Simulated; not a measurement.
# CaO (Lime): accuracy against cost in an optics calculation

Which mesh, basis and number of bands does the spectrum of CaO (Lime) need?

Method: DFT, PBE, plane-wave PAW, default files, scalar-relativistic, independent-particle optical response without local fields.

**1. Set-up**

The structure is cubic, space group Fm-3m (No. 225). The conventional cell has a = 4.813 Å, b = 4.813 Å, c = 4.813 Å, α = 90.00°, β = 90.00°, γ = 90.00°. Nearest to Ca lie 6 O at 2.41 Å. O has 6 Ca at 2.41 Å nearest. Farther neighbours and most contacts between anions are not listed.

**2. Ground state and bands**

The self-consistent density comes first; it also tells whether there is a gap, which decides the occupations and the need for a Drude term.

input.yaml

```yaml
crystal:
  lattice:
    - [0.0, 2.4065, 2.4065]
    - [2.4065, 0.0, 2.4065]
    - [2.4065, 2.4065, 0.0]
  atoms:
    - { symbol: Ca, position: [0.0, 0.0, 0.0] }
    - { symbol: O, position: [0.5, 0.5, 0.5] }
kpoints:
  mp_grid: { grid: [8, 8, 8] }
  band_path:
    path:
      - [[0.0, 0.0, 0.0], [0.5, 0.0, 0.5], [0.5, 0.25, 0.75], [0.375, 0.375, 0.75], [0.0, 0.0, 0.0], [0.5, 0.5, 0.5], [0.625, 0.25, 0.625], [0.5, 0.25, 0.75], [0.5, 0.5, 0.5], [0.375, 0.375, 0.75]]
      - [[0.625, 0.25, 0.625], [0.5, 0.0, 0.5]]
    npoints: 5
scf:
  occupations: { method: fermi_dirac, width: 0.05 }
  n_extra_bands: 6
hamiltonian:
  xc: pbe
  pseudopotentials: { kind: paw }
output:
  forces: true
  stress: true
  populations: true
  write_bands: true
```

Launch:

```bash
> dft run input.yaml --threads 4 --pin off --max-ram 8192MiB --backend cpu --events-out ev --progress --plain --runs-dir out
```

The log of the run:

```text
[...]
Crystal: 2 atoms, lattice volume = 27.873 Å³
Basis set: ecut = 420 eV, 537 PW (Γ), exchange–correlation on 48×48×48 points (8 copies of the dense FFT grid, shifted against one another)
Bands: 14, of which v1, the nominal top of the filled ones, is band 8 counted from 1 (7 counted from 0)
[...]
Space group: Fm-3m (ITA 225), of the structure as read, at distance tolerance 3.0e-5 Å
k-points: 29 of 512
[...]
preconditioner: auto → none  [insulator: Δε(μ)=3.654 eV  Ē_g=19.046 eV  σ=0.050 eV  W_gap=1.00  n_scr=8 (ndim 8)  ℏωp=26.3 eV  f_vac=0.000  D(μ)=0.00/eV (n_scr^D=0)  ε∞_Penn≈2.9]
[...]
SCF 1 converged in 10 iterations: F = -2387.721761 eV  dr2 = 3.44e-10
[...]
SCF converged after 10 iterations
Free energy (F): -2387.721761 eV
[...]
Fermi energy:    9.486721 eV
[...]
```

Elapsed: 0.79 s, on 4 threads of Intel Xeon Platinum 8488C (Sapphire Rapids), shared host; peak memory 0.4 GiB; 2.1 s of CPU time.

There is a gap, 3.66 eV on the path, so no carriers' term is needed. The cell is left with a pressure of 1.2 GPa, as it stands unrelaxed at this level.

**3. Spectrum**

With the density converged, the vertical transitions are summed over the zone.

input.yaml, the sections that differ from step 2:

```yaml
kpoints:
  mp_grid: { grid: [8, 8, 8] }
scf:
  occupations: { method: fixed }
output:
  optics:
    e_range: [0, 15]
    de: 0.05
    sigma: 0.15
    nscf_kmesh: { grid: [12, 12, 12] }
    bands: { spectra_wanted_up_to: 15 }
# crystal, hamiltonian: as in step 2
```

The log of the run:

```text
[...]
Crystal: 2 atoms, lattice volume = 27.873 Å³
Basis set: ecut = 420 eV, 537 PW (Γ)
Bands: 12, of which v1, the nominal top of the filled ones, is band 8 counted from 1 (7 counted from 0)
[...]
k-points: 29 of 512
[...]
SCF 1 converged in 10 iterations: F = -2387.721763 eV  dr2 = 1.43e-13
[...]
SCF converged after 10 iterations
Free energy (F): -2387.721763 eV
[...]
Fermi energy:    7.648918 eV
[...]
(head of the table of spectra)
# eps_inf(xx yy zz) = 3.919468 3.919468 3.919468
# eps_inf_bands = all
# eps_inf_summed_bands(xx yy zz) = 3.836892 3.836892 3.836892
# eps_inf_completed(xx yy zz) = 3.919468 3.919468 3.919468
# k_sum = mesh_cells
# eps2_relative_error = 0.0014
# eps_inf_relative_error = 0.0038
# f_sum_n_eff(xx yy zz) = 9.698642 9.698642 9.698642 of n_electrons = 16.000000
# f_sum_n_eff_momentum_only(xx yy zz) = 9.108639 9.108639 9.108639
# n_bands = 20
# n_bands_set_by = photon_energy
# valid_up_to_ev = 23.987898
# evaluated_top_ev = 66.300000
# all_electron_strengths = true
# band_completion = completed
# lanczos_steps = 9
# wanted_up_to_ev = 15.000000
# change_inside_cells = 0.0009 (estimated)
```

Wall time 4.5 s (4 threads); peak memory 0.67 GiB.

The Im ε, any direction has structure finer than the step of the table below, so its rows give means over 0.5 eV, whole bins alone (the curve runs from 0 to 15 eV). Peaks (eV: height): 8.40: 6.01, 9.50: 7.28.

The Im ε, any direction by photon energy; means over each step:

photon energy (eV), Im ε, any direction and a bar:
```
      3.5       0.00 
      4.0       0.37 ##
      4.5       1.49 ######
      5.0       2.25 ##########
      5.5       2.74 ############
      6.0       3.21 ##############
      6.5       3.33 ##############
      7.0       3.31 ##############
      7.5       3.53 ###############
      8.0       4.93 #####################
      8.5       5.70 #########################
      9.0       4.93 #####################
      9.5       6.93 ##############################
     10.0       4.57 ####################
     10.5       2.65 ###########
     11.0       1.60 #######
     11.5       0.56 ##
     12.0       0.39 ##
     12.5       0.39 ##
     13.0       0.39 ##
     13.5       0.33 #
     14.0       0.40 ##
     14.5       0.66 ###
```

**4. K-mesh of the sum at mesh points**

A plain sum over mesh points converges slowly, because sharp features of the joint density of states are sampled at few places.

Edit input.yaml of step 3 so:

```diff
@@ -20,3 +20,4 @@
     sigma: 0.15
-    nscf_kmesh: { grid: [12, 12, 12] }
+    nscf_kmesh: { grid: [5, 5, 5] }
+    kdotp_interpolation: "off"
     bands: { spectra_wanted_up_to: 15 }
```

The other runs of the series differ from it in this setting alone.

| k-mesh of the sum at mesh points | electronic dielectric constant ε∞, mean over x, y and z (by symmetry where fewer were run) | against the last (%) | curve against the last (%) | time | memory (GiB) |
| --- | --- | --- | --- | --- | --- |
| 5×5×5 | 3.958 | +0.98 | 43.8 | 1.5 s | 0.42 |
| 6×6×6 | 3.931 | +0.31 | 33.5 | 1.6 s | 0.4 |
| 9×9×9 | 3.92 | +0.01 | 16.8 | 2.2 s | 0.43 |
| 12×12×12 | 3.919 | +0.00 | 7.1 | 2.8 s | 0.45 |
| 16×16×16 | 3.919 | +0.00 | 3.8 | 5.1 s | 0.51 |
| 21×21×21 | 3.919 | +0.00 | 0.0 | 8.6 s | 0.59 |

The curve's departure is the area between Im ε of a run and of the last, over the area under the last, as far as both reach. Times are for 4 threads of Intel Xeon Platinum 8488C (Sapphire Rapids), shared host.

The Im ε has structure finer than the step of the table below, so its rows give means over 0.5 eV, whole bins alone (the curve runs from 0 to 15 eV). Peaks (eV: height): 5×5×5 5.35: 5.27, 5.90: 5.24, 6.50: 6.02, 7.75: 6.59, 8.25: 11.3, 9.35: 10.1, 10.00: 7.62; 12×12×12 8.60: 6.12, 9.50: 7.84; 21×21×21 8.40: 6.02, 9.50: 7.33.

The runs together. The Im ε by photon energy; means over each step:

| photon energy (eV) | 5×5×5 | 12×12×12 | 21×21×21 |
| --- | --- | --- | --- |
| 3.5 | 2.3e-5 | 4.6e-4 | 1.5e-4 |
| 4.0 | 1.51 | 0.340 | 0.375 |
| 4.5 | 1.44 | 1.61 | 1.49 |
| 5.0 | 0.897 | 2.22 | 2.24 |
| 5.5 | 2.66 | 2.60 | 2.72 |
| 6.0 | 3.55 | 3.33 | 3.23 |
| 6.5 | 5.20 | 3.29 | 3.33 |
| 7.0 | 1.48 | 3.19 | 3.32 |
| 7.5 | 3.21 | 3.68 | 3.54 |
| 8.0 | 6.24 | 4.99 | 4.92 |
| 8.5 | 4.66 | 5.65 | 5.70 |
| 9.0 | 4.99 | 4.81 | 4.93 |
| 9.5 | 6.71 | 7.08 | 6.93 |
| 10.0 | 5.59 | 4.46 | 4.57 |
| 10.5 | 2.46 | 2.71 | 2.65 |
| 11.0 | 1.44 | 1.60 | 1.60 |
| 11.5 | 0.546 | 0.501 | 0.562 |
| 12.0 | 0.0493 | 0.485 | 0.380 |
| 12.5 | 0.565 | 0.274 | 0.387 |
| 13.0 | 0.319 | 0.484 | 0.398 |
| 13.5 | 0.473 | 0.267 | 0.337 |
| 14.0 | 0.586 | 0.430 | 0.387 |
| 14.5 | 0.632 | 0.666 | 0.660 |

Even the cheapest run, 5×5×5, lies within 1 % of the last. The whole curve is within 5 % from 16×16×16 on.

**5. K-mesh with k·p interpolation**

Interpolation inside the mesh's cells should converge on much coarser meshes.

Edit input.yaml of step 4 so:

```diff
@@ -20,4 +20,3 @@
     sigma: 0.15
-    nscf_kmesh: { grid: [5, 5, 5] }
-    kdotp_interpolation: "off"
+    nscf_kmesh: { grid: [6, 6, 6] }
     bands: { spectra_wanted_up_to: 15 }
```

The other runs of the series differ from it in this setting alone.

| k-mesh with k·p interpolation | electronic dielectric constant ε∞, mean over x, y and z (by symmetry where fewer were run) | against the last (%) | main peak (eV) | curve against the last (%) | time | memory (GiB) |
| --- | --- | --- | --- | --- | --- | --- |
| 6×6×6 | 3.92 | +0.01 | 9.51 | 0.1 | 2.6 s | 0.56 |
| 10×10×10 | 3.92 | +0.01 | 9.51 | 0.1 | 3.9 s | 0.63 |
| 12×12×12 | 3.919 | +0.00 | 9.51 | 0.1 | 4.5 s | 0.67 |
| 18×18×18 | 3.919 | +0.00 | 9.51 | 0.0 | 10 s | 0.86 |

Times are for 4 threads of Intel Xeon Platinum 8488C (Sapphire Rapids), shared host.

The Im ε has structure finer than the step of the table below, so its rows give means over 0.5 eV, whole bins alone (the curve runs from 0 to 15 eV). Peaks (eV: height): 6×6×6 8.40: 6.01, 9.50: 7.28; 12×12×12 8.40: 6.01, 9.50: 7.28; 18×18×18 8.40: 6.00, 9.50: 7.29.

The runs together. Im ε against photon energy; means over each step:

| photon energy (eV) | 6×6×6 | 12×12×12 | 18×18×18 |
| --- | --- | --- | --- |
| 3.5 | 1.3e-4 | 1.2e-4 | 1.3e-4 |
| 4.0 | 0.371 | 0.370 | 0.370 |
| 4.5 | 1.49 | 1.49 | 1.49 |
| 5.0 | 2.24 | 2.25 | 2.24 |
| 5.5 | 2.74 | 2.74 | 2.73 |
| 6.0 | 3.21 | 3.21 | 3.21 |
| 6.5 | 3.33 | 3.33 | 3.32 |
| 7.0 | 3.31 | 3.31 | 3.31 |
| 7.5 | 3.53 | 3.53 | 3.54 |
| 8.0 | 4.93 | 4.93 | 4.93 |
| 8.5 | 5.70 | 5.70 | 5.70 |
| 9.0 | 4.93 | 4.93 | 4.93 |
| 9.5 | 6.93 | 6.93 | 6.94 |
| 10.0 | 4.57 | 4.57 | 4.57 |
| 10.5 | 2.65 | 2.65 | 2.65 |
| 11.0 | 1.60 | 1.60 | 1.60 |
| 11.5 | 0.561 | 0.561 | 0.559 |
| 12.0 | 0.392 | 0.392 | 0.391 |
| 12.5 | 0.386 | 0.386 | 0.386 |
| 13.0 | 0.385 | 0.385 | 0.386 |
| 13.5 | 0.335 | 0.334 | 0.335 |
| 14.0 | 0.396 | 0.396 | 0.396 |
| 14.5 | 0.663 | 0.663 | 0.662 |

Even the cheapest run, 6×6×6, lies within 1 % of the last. The whole curve is within 5 % from 6×6×6 on.

**6. Number of bands**

Each empty band adds transitions at higher energy and a little to the static response.

Edit input.yaml of step 5 so:

```diff
@@ -20,3 +20,3 @@
     sigma: 0.15
-    nscf_kmesh: { grid: [6, 6, 6] }
-    bands: { spectra_wanted_up_to: 15 }
+    nscf_kmesh: { grid: [12, 12, 12] }
+    bands: { spectra_wanted_up_to: 6 }
```

The other runs of the series differ from it in this setting alone.

| number of bands | ε∞ from the summed bands alone | against the last (%) | time | memory (GiB) |
| --- | --- | --- | --- | --- |
| 13 bands | 3.405 | -12.79 | 4.7 s | 0.59 |
| 16 bands | 3.723 | -4.65 | 4 s | 0.64 |
| 20 bands | 3.837 | -1.75 | 4.5 s | 0.67 |
| 28 bands | 3.884 | -0.54 | 4.7 s | 0.72 |
| 44 bands | 3.905 | +0.00 | 5.8 s | 0.77 |

Times are for 4 threads of Intel Xeon Platinum 8488C (Sapphire Rapids), shared host.

The runs together. Im ε against photon energy; read off at these points:

| photon energy (eV) | 13 bands | 20 bands = 44 bands |
| --- | --- | --- |
| 3.6 | 7.8e-6 | 8.1e-6 |
| 3.8 | 0.00639 | 0.00650 |
| 4.0 | 0.243 | 0.244 |
| 4.2 | 0.940 | 0.941 |
| 4.4 | 1.36 | 1.37 |
| 4.6 | 1.63 | 1.62 |
| 4.8 | 1.97 | 1.97 |
| 5.0 | 2.27 | 2.27 |
| 5.2 | 2.48 | 2.48 |
| 5.4 | 2.65 | 2.65 |
| 5.6 | 2.83 | 2.83 |
| 5.8 | 2.98 | 2.98 |
| 6.0 | 3.21 | 3.21 |

From 28 bands on, the result stays within 1 % of the last run, at 81 % of its time. With the program's estimate for the higher bands added, the runs give 3.919 to 3.921, so the estimate removes most of this error.

**7. Basis size**

The basis has to describe filled and empty states alike.

Edit input.yaml of step 6 so:

```diff
@@ -15,2 +15,4 @@
   pseudopotentials: { kind: paw }
+basis:
+  ecutwfc: 230.0
 output:
@@ -21,2 +23,2 @@
     nscf_kmesh: { grid: [12, 12, 12] }
-    bands: { spectra_wanted_up_to: 6 }
+    bands: { spectra_wanted_up_to: 15 }
```

The other runs of the series differ from it in this setting alone.

| basis size | electronic dielectric constant ε∞, mean over x, y and z (by symmetry where fewer were run) | against the last (%) | main peak (eV) | curve against the last (%) | time | memory (GiB) |
| --- | --- | --- | --- | --- | --- | --- |
| 230 eV | 3.871 | -1.23 | 9.64 | 7.4 | 3.5 s | 0.64 |
| 290 eV | 3.9 | -0.50 | 9.50 | 1.4 | 3.9 s | 0.65 |
| 360 eV | 3.918 | -0.05 | 9.51 | 0.1 | 4.2 s | 0.66 |
| 420 eV | 3.919 | -0.00 | 9.51 | 0.0 | 4.5 s | 0.67 |
| 520 eV | 3.919 | -0.00 | 9.51 | 0.0 | 5.2 s | 0.68 |
| 670 eV | 3.92 | +0.00 | 9.51 | 0.0 | 6.8 s | 0.7 |

Times are for 4 threads of Intel Xeon Platinum 8488C (Sapphire Rapids), shared host.

From 290 eV on, the result stays within 1 % of the last run, at 57 % of its time. The whole curve is within 5 % from 290 eV on.

**8. K-mesh of the static perturbation run**

This series holds local fields and the functional's kernel, unlike the sums above. Perturbation theory needs no empty bands, but the field response converges with the mesh more slowly than the energy.

input.yaml, the sections that differ from step 7:

```yaml
kpoints:
  mp_grid: { grid: [5, 5, 5] }
dielectric:
  field_mesh: kpoints
# crystal, scf, hamiltonian: as in step 7
# basis: removed
# output: removed
```

The other runs of the series differ from it in this setting alone.

| k-mesh of the static perturbation run | electronic dielectric constant ε∞, mean over x, y and z (by symmetry where fewer were run) | against the last (%) | time | memory (GiB) |
| --- | --- | --- | --- | --- |
| 5×5×5 | 3.77 | -0.54 | 1.4 s | 0.44 |
| 6×6×6 | 3.783 | -0.20 | 1.5 s | 0.46 |
| 8×8×8 | 3.789 | -0.02 | 2.2 s | 0.46 |
| 11×11×11 | 3.79 | +0.00 | 4.3 s | 0.54 |

Times are for 4 threads of Intel Xeon Platinum 8488C (Sapphire Rapids), shared host.

Even the cheapest run, 5×5×5, lies within 1 % of the last.

**9. Summary of results**

| Property | Result |
| --- | --- |
| k-mesh of the sum at mesh points | 5×5×5 (3.958, 1.5 s) |
| k-mesh with k·p interpolation | 6×6×6 (3.920, 2.6 s) |
| number of bands | 28 bands (3.884, 4.7 s) |
| basis size | 290 eV (3.900, 3.9 s) |
| k-mesh of the static perturbation run | 5×5×5 (3.77, 1.4 s) |

Settings that hold the static response within 1 %: number of bands (summed bands alone): 28 bands; basis size: 290 eV; k-mesh of the sum at mesh points: 5×5×5; k-mesh of the static perturbation run: 5×5×5; k-mesh with k·p interpolation: 6×6×6. The static response is most sensitive to the number of bands (summed bands alone), where the cheapest run is off by 12.8 %. For the whole curve within 5 %: k-mesh of the sum at mesh points: 16×16×16; k-mesh with k·p interpolation: 6×6×6; basis size: 290 eV. Converging each setting alone doesn't prove that they hold together. Convergence concerns the numerics only. In the base spectrum excitons and phonon-assisted transitions are missing, and so are local fields; PBE gaps are as a rule too small, which pulls the onset down and ε∞ up. In the base run ε includes the program's bounded estimate of what the bands above those summed add.

[Logs are printed without paths, hosts, clocks, repeated set-up lines and the standing remarks that a program may print on its own settings, such as how far it seeks lower states.]

[Hosts, paths, dates, database ids (printed as entryN), source tags and the programs' standing remarks are cut or masked in the printed files.]
